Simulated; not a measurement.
# Thermal conductivity of boron arsenide at a boundary length of 100 nm

## What is wanted

Zinc-blende BAs is considered for devices because its bulk crystal conducts heat very well. A channel 100 nm across may not inherit that property, since its walls interrupt phonons that would otherwise travel much farther. The group needs the conductivity at a boundary length $L=100$ nm, and the temperature difference along a short wire carrying 100 µW. A second question is whether one typical mean free path is enough for the estimate or the whole spectrum of paths is needed.

| quantity | symbol | value | unit | origin |
| --- | --- | --- | --- | --- |
| bulk conductivity at 300 K, population part, a third of the trace | $\kappa_0$ | 1480 | W/(m K) | computed [1] |
| mean free path below which half of κ is carried | $\Lambda_{1/2}$ | 1630 | nm | computed [1] |
| boundary length | $L$ | 100 | nm | setting of the run |
| length of a round wire of diameter L, heated at one end and cooled at the other | $\ell$ | 500 | nm | chosen condition |
| power | $P$ | 100 | µW | chosen condition |

[1] Computed: unnamed code, plane waves and PAW, LDA, three-phonon and isotope scattering, relaxation-time approximation, summed on a 23×23×23 mesh of wave vectors.

The bulk values are computed, not measured. The starting structure came from the Crystallography Open Database.

## From the phonon gas to a wire

In the relaxation-time approximation, a temperature gradient along $x$ shifts the occupation of mode $i$ by

$$\delta n_i=-\tau_i v_{x,i}\,\frac{\partial n_i^0}{\partial T}\,\frac{dT}{dx}.$$

Multiplying by $\hbar\omega_i v_{x,i}$ and summing per volume gives the heat flux. With $C_i$ the heat capacity of the mode per volume, $v_x^2$ averaging to $v^2/3$ in a cubic crystal, and $\Lambda_i=v_i\tau_i$,

$$\kappa_0=\frac13\sum_i C_i v_i\Lambda_i .$$

Let $F(\Lambda)$ be the share of $\kappa_0$ carried by paths shorter than $\Lambda$. Matthiessen's rule treats the walls as an independent scatterer with rate $v_i/L$:

$$\frac1{\Lambda_i'}=\frac1{\Lambda_i}+\frac1L,\qquad \Lambda_i'=\frac{\Lambda_i}{1+\Lambda_i/L}.$$

Each mode's part of $\kappa_0$ is therefore scaled by $1/(1+\Lambda_i/L)$, and

$$\kappa(L)=\kappa_0\int\frac{dF}{1+\Lambda/L}\approx\kappa_0\sum_j\frac{\Delta F_j}{1+\Lambda_j/L}.$$

To identify $L$ for a round wire of diameter $D$, take the limit in which phonons meet only the walls. A fully diffuse wall emits phonons at its local temperature. A phonon arriving at angle $\theta$ to the axis, from a wall point at distance $\rho$ measured across the section, started a distance $\rho\cot\theta$ along the axis. For isotropic directions the flux per unit gradient is

$$\frac{Cv}{4\pi}\int_0^{2\pi}\!\langle\rho\rangle\,d\varphi\int_0^{\pi}\!\cos^2\theta\,d\theta .$$

The second integral is $\pi/2$. With $R=D/2$, averaging $\rho$ over the section gives

$$\langle\rho\rangle=\frac{1}{\pi R^2}\int_{-R}^{R}2(R^2-y^2)\,dy=\frac{8R}{3\pi}.$$

The flux is then $CvD/3$, so Casimir's length is $L=D$. Matthiessen's rule interpolates between this limit and the bulk.

## One path for all phonons

If every phonon had the path $\Lambda_{1/2}$,

$$\kappa_{\rm grey}=\frac{\kappa_0}{1+\Lambda_{1/2}/L}=\frac{1480}{1+1630/100}=85.5\ \text{W/(m K)}.$$

## The spectrum in half decades

The cumulative curve of the same bulk calculation is cut into half decades, each represented by its geometric middle. The open first and last rows are represented as if they, too, were half decades.

Share of κ₀ carried by phonons in each half decade of mean free path (from the cumulative curve), and its suppression 1/(1 + Λ/L) at the geometric middle (computed: unnamed code, plane waves and PAW, LDA, three-phonon and isotope scattering, relaxation-time approximation, summed on a 23×23×23 mesh of wave vectors):

| from (nm) | to (nm) | share | Λ (nm) | 1/(1 + Λ/L) | product |
| --- | --- | --- | --- | --- | --- |
| 0 | 316 | 0.025 | 178 | 0.3597 | 0.0090 |
| 316 | 1000 | 0.207 | 562 | 0.1511 | 0.0313 |
| 1000 | 3160 | 0.718 | 1780 | 0.0532 | 0.0382 |
| 3160 | 10000 | 0.031 | 5620 | 0.0175 | 0.0005 |
| 10000 | end | 0.019 | 17800 | 0.0056 | 0.0001 |
| sum |  | 1.000 |  |  | 0.0791 |

The sum of the products gives

$$\kappa_{\rm spec}=1480\times0.0791=117\ \text{W/(m K)}.$$

The single path that would reproduce this result at 100 nm is

$$\Lambda_{\rm eff}=L\left(\frac{\kappa_0}{\kappa_{\rm spec}}-1\right)=100\left(\frac1{0.0791}-1\right)=1160\ \text{nm}.$$

## Heating of the channel

For a wire of length $\ell$ and section $A=\pi L^2/4$, heated at one end and cooled at the other, Fourier's law gives

$$\Delta T=\frac{P\ell}{\kappa_{\rm spec}A}=\frac{(100\times10^{-6}\ \text{W})(500\times10^{-9}\ \text{m})}{117\times\pi\,(100\times10^{-9})^2/4\ \text{W m/K}}=54.4\ \text{K}.$$

Using the bulk conductivity instead would give

$$\Delta T_{\rm bulk}=54.4\times0.0791=4.30\ \text{K},$$

so a designer who took the bulk value for the wire would underestimate its heating by more than a factor of ten.

| step | symbol | value | unit |
| --- | --- | --- | --- |
| conductivity with the one path Λ½ | $\kappa_{\rm grey}$ | 85.5 | W/(m K) |
| conductivity from the spectrum | $\kappa_{\rm spec}$ | 117 | W/(m K) |
| single path that would give the same result at this size | $\Lambda_{\rm eff}$ | 1160 | nm |
| temperature difference | $\Delta T$ | 54.4 | K |
| the same with the bulk conductivity | $\Delta T_{\rm bulk}$ | 4.30 | K |

## Comparison with the mode-by-mode sum

The reference adds the rate $v/L$ to every mode of the same bulk calculation. It tests the reduction to one path or to a few bins, but not the wall model or the bulk scattering.

| quantity | estimate | reference | unit | estimate less reference |
| --- | --- | --- | --- | --- |
| conductivity, one path | 85.5 | 112 (a) | W/(m K) | −26.5 (−24 %) |
| conductivity, binned spectrum | 117 | 112 (a) | W/(m K) | +5.0 (+4.5 %) |

(a) Full calculation: unnamed code, plane waves and PAW, LDA, three-phonon and isotope scattering, relaxation-time approximation, summed on a 23×23×23 mesh of wave vectors, a boundary rate v/L added to every mode.

The one-path value is 24 % low because it suppresses the shorter paths too strongly. The first two rows of the spectrum carry only about 23 % of the bulk conductivity, yet their products make up about half of the total 0.0791, that is, half of what survives.

The binned sum is 4.5 % high because the bins are coarse. The finer cumulative curve of the same run shows that most of the weight in the second row lies above its geometric middle. A representative path about 15 % longer in that row alone would remove the difference.

The run's values at all its boundary lengths, 300 K (computed: unnamed code, plane waves and PAW, LDA, three-phonon and isotope scattering, relaxation-time approximation, summed on a 23×23×23 mesh of wave vectors):

| L (nm) | κ (W/(m K)) | one-path model |
| --- | --- | --- |
| 10 | 12.9 | 9.02 |
| 30 | 37.1 | 26.7 |
| 300 | 277 | 230 |
| 1000 | 606 | 563 |
| 10000 | 1260 | 1270 |
| 100000 | 1450 | 1460 |

The other lengths show why no single path serves throughout. For small $L$ the suppression tends to $L/\Lambda$, and the average of $1/\Lambda$ counts, which favours short paths. For large $L$ it tends to $1-\Lambda/L$, and the average of $\Lambda$ counts, which favours long ones. The one-path model accordingly passes from too low to slightly too high.

## Answer and doubt

At a boundary length of 100 nm the conductivity falls to about 112 W/(m K), roughly one thirteenth of the bulk value. With this value the wire heats by about 57 K (54.4 K with the binned estimate), where the bulk value would suggest about 4 K. One typical path is enough for the order of magnitude but comes out 24 % low; the spectrum, even in five rows, comes within 5 % of the mode-by-mode sum.

The bulk input is less certain than its digits suggest. Four-phonon scattering, known to matter in BAs at room temperature, is left out, which makes the paths too long. The relaxation-time approximation acts the other way, by counting momentum-conserving collisions as fully resistive. The wire is insensitive to both: a mode's logarithmic derivative with respect to its bulk path is $1/(1+\Lambda/L)$, about 0.13 when averaged over the surviving conduction. Shortening every path by a third would lower the wire's conductivity by only five or six per cent.

The ends matter more for the heating. If they open into large reservoirs, the one-sided phonon flux is $Cv/4$ per kelvin and area, against $CvL/(3\ell)$ for a wall-limited wire. The ends then add a resistance of about $4L/(3\ell)$ times that of the wire, or roughly a quarter. Imperfect contacts add more, while partly specular walls would reduce the heating.

For a fine-grained film the conductivity applies if its *boundary length* is 100 nm. Grain boundaries that transmit some phonons make that length larger than the grain size.

A better number for a device needs a transport calculation with the real geometry and wall roughness, and after that four-phonon scattering. Measuring wires of equal diameter and different lengths would separate the contact resistance from the conductivity.

## What the miss says about BAs

The heavy arsenic and light boron leave a wide gap between acoustic and optical phonons, and the acoustic branches lie close together. Both features restrict three-phonon collisions and give many heat carriers long paths. Here more than nine tenths of the bulk conduction falls between 316 and 3160 nm, which is why one path misses by a quarter and not by a large factor.

Those long paths are also what a 100 nm wall removes. At 10 nm the computed conductivity is already nearly proportional to $L$; extending that line to 100 nm gives about 130 W/(m K), only modestly above the full result. The narrow wire thus conducts mainly according to the heat capacity and speed of its phonons, and the weak intrinsic scattering that distinguishes bulk BAs has little left to contribute.

Measured cost of this study's runs, whether or not they are used above (LDA, BAs, cutoff 420 eV), all on 8 threads of Arm Neoverse V1, shared host:

| run | atoms | k-mesh | q-mesh | third-order supercell | dense mesh | wall time |
| --- | --- | --- | --- | --- | --- | --- |
| cell relaxation | 2 | 10×10×10 | – | – | – | 2.4 s |
| cell relaxation | 2 | 12×12×12 | – | – | – | 2.4 s |
| finite-displacement phonons and thermal conductivity | 2 in the unit cell | 6×6×6 | 6×6×6 | 3×3×3 | 23×23×23 | 18 min |
